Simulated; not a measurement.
## TaC (Fm-3m): energy less the reference against strain, fitted and tested on a withheld row

The database entry behind the starting cell differs from later determinations by our own check (0.1 to 0.3 % short, probably kX units), so it need not match the best structure at ambient conditions.

System: TaC (Fm-3m), 1 C and 1 Ta in the cell. From the study “TaC (Fm-3m) under uniaxial strain along [001]”.

Method: DFT PBEsol, scalar-relativistic, plane waves, PAW; PAW set soft_1. Settings shared by all rows: cutoff 420 eV, 16×16×16 k-mesh. Spin-orbit coupling is left out, which can matter for the heavy elements here. The runs are without spin polarisation, although the cell has an odd electron count. The PAW files were made for PBE; the program adapts parts of them to the functional of the run, but their partial waves stay those of PBE, an approximation that was not tested in this session. Only the zone centre was solved, so an instability at another wavevector cannot show here.

Stress is positive in compression; energies are extrapolated to zero smearing, and E0 is that at rest; the edges not held and the atoms are relaxed in each cell; all runs use 16×16×16 k points and Methfessel-Paxton smearing of 0.2 eV.

Results; the value marked ? is withheld:

```csv
strain (%),energy less the reference (meV/atom)
-4,49.86
-3,27.49
-2,11.88
-1,2.87
0,0.00
1,2.68
2,?
3,22.24
4,37.41
```

**Question.** Choose a law, fit it, and give the withheld energy less the reference (strain = 2 %).

**Law.** Counted from rest, the energy starts with the square of the strain, and a cubic term holds the first anharmonic part. In symbols, E = c2 x² + c3 x³, x in %, with energy less the reference in meV/atom.

**Fit.** Least squares on 7 rows gives c2 = 2.7368 and c3 = -0.097386.

```csv
strain (%),computed,fit,computed − fit
-4,49.86,50.022,-0.162
-3,27.49,27.261,0.229
-2,11.88,11.726,0.154
-1,2.87,2.834,0.036
1,2.68,2.639,0.041
3,22.24,22.002,0.238
4,37.41,37.556,-0.146
```

The cubic term is negative, so stretching costs less than compression of the same size.

**Prediction.** At strain = 2 % the law predicts 10.168 meV/atom. The computed value is 10.36 meV/atom, 0.192 above the prediction. The row lies between fitted rows, so this is an interpolation. The miss is about equal to the rms residual of the fit, 0.162.

Wall times in the study that this comes from, which may hold more runs than are used here (PBEsol, TaC, 2 atoms, k-mesh 16×16×16, cutoff 420 eV), all on 4 threads of Intel Xeon at 2.50GHz (Skylake/Cascade Lake), shared host:

| run | runs | wall time |
| --- | --- | --- |
| cell relaxation | 10 | 13 to 26 s each |
| DFPT phonons | 9 | 30 to 68 s each |

[Logs are printed without paths, hosts, clocks, repeated set-up lines and the standing remarks that a program may print on its own settings, such as how far it seeks lower states.]

[Hosts, paths, dates, database ids (printed as entryN), source tags and the programs' standing remarks are cut or masked in the printed files.]
